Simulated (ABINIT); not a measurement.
Two runs on LiBr (Fm-3m).

Symmetry: Fm-3m, No. 225, cubic system. Conventional cell: a = 5.501 Å, b = 5.501 Å, c = 5.501 Å, α = 90.00°, β = 90.00°, γ = 90.00°. Nearest to Li lie 6 Br at 2.75 Å. Br has 6 Li at 2.75 Å nearest. Farther neighbours and most contacts between anions are not listed.

```xyz
2
Lattice="0.0000 2.7507 2.7507 2.7506 0.0000 2.7506 2.7506 2.7507 0.0000" Properties=species:S:1:pos:R:3 pbc="T T T"
Li    0.0000    0.0000    0.0000
Br    2.7506    2.7507    2.7506
```

The cell and positions come from the Crystallography Open Database and are kept as given unless a step says otherwise.

The first (ABINIT, G0W0 on PBE, norm-conserving files, 6×6×6 mesh, 256 bands, screening to 266.7 eV, Godby-Needs plasmon pole) moved the gap on the mesh from 4.94 eV to 7.14 eV.

Q: What gap does the second give (ABINIT, G0W0 on PBE, norm-conserving files, 6×6×6 mesh, 256 bands, screening to 266.7 eV, contour deformation)?

7.11 eV, that is −0.04 eV from the first. These two treatments agree here; that need not hold for other pole counts or grids.

In the G0W0 run levels were corrected at 1 k point alone, so a gap called «on the mesh» is the least over those, and an edge elsewhere would be missed.

The many-body steps are scalar-relativistic: spin-orbit coupling is not in them.

Wall times in the study that this comes from, which may hold more runs than are used here (ABINIT, PBE, LiBr, 2 atoms, k-mesh 6×6×6, cutoff 33 Ha), all on 8 MPI ranks of Intel Xeon Platinum 8488C (Sapphire Rapids), shared host:

| run | bands | screening cutoff | frequencies | wall time |
| --- | --- | --- | --- | --- |
| states at fixed density | 264 | – | – | 22 s |
| screening | 256 | 9.8 Ha | plasmon pole | 2.2 min |
| G0W0 self-energy | 256 | 9.8 Ha | plasmon pole | 25 s |
| screening | 256 | 9.8 Ha | – | 8.4 min |
| G0W0 self-energy | 256 | 9.8 Ha | contour deformation | 25 s |

Each time is that of one step. Some steps read the files of earlier runs, which need not all be listed here.

[Paths, hosts, dates, memory and timing lines, banners, echoed tables and standing remarks are left out of the program output.]

[Logs are printed without paths, hosts, clocks, repeated set-up lines and the standing remarks that a program may print on its own settings, such as how far it seeks lower states.]

[Runs of the session that timed out or met a known fault of the program may be left out.]

[Hosts, paths, dates, database ids (printed as entryN), source tags and the programs' standing remarks are cut or masked in the printed files.]

[G0W0 gaps are taken among the corrected bands and points alone; a level outside them can change the order at an edge.]

[Where the unnamed code stands beside ABINIT at settings called matched, ABINIT's density can come from a denser mesh and the files from another edition; pairs whose starting gaps differed by over 0.03 eV were left out, so agreement reads better than it is.]
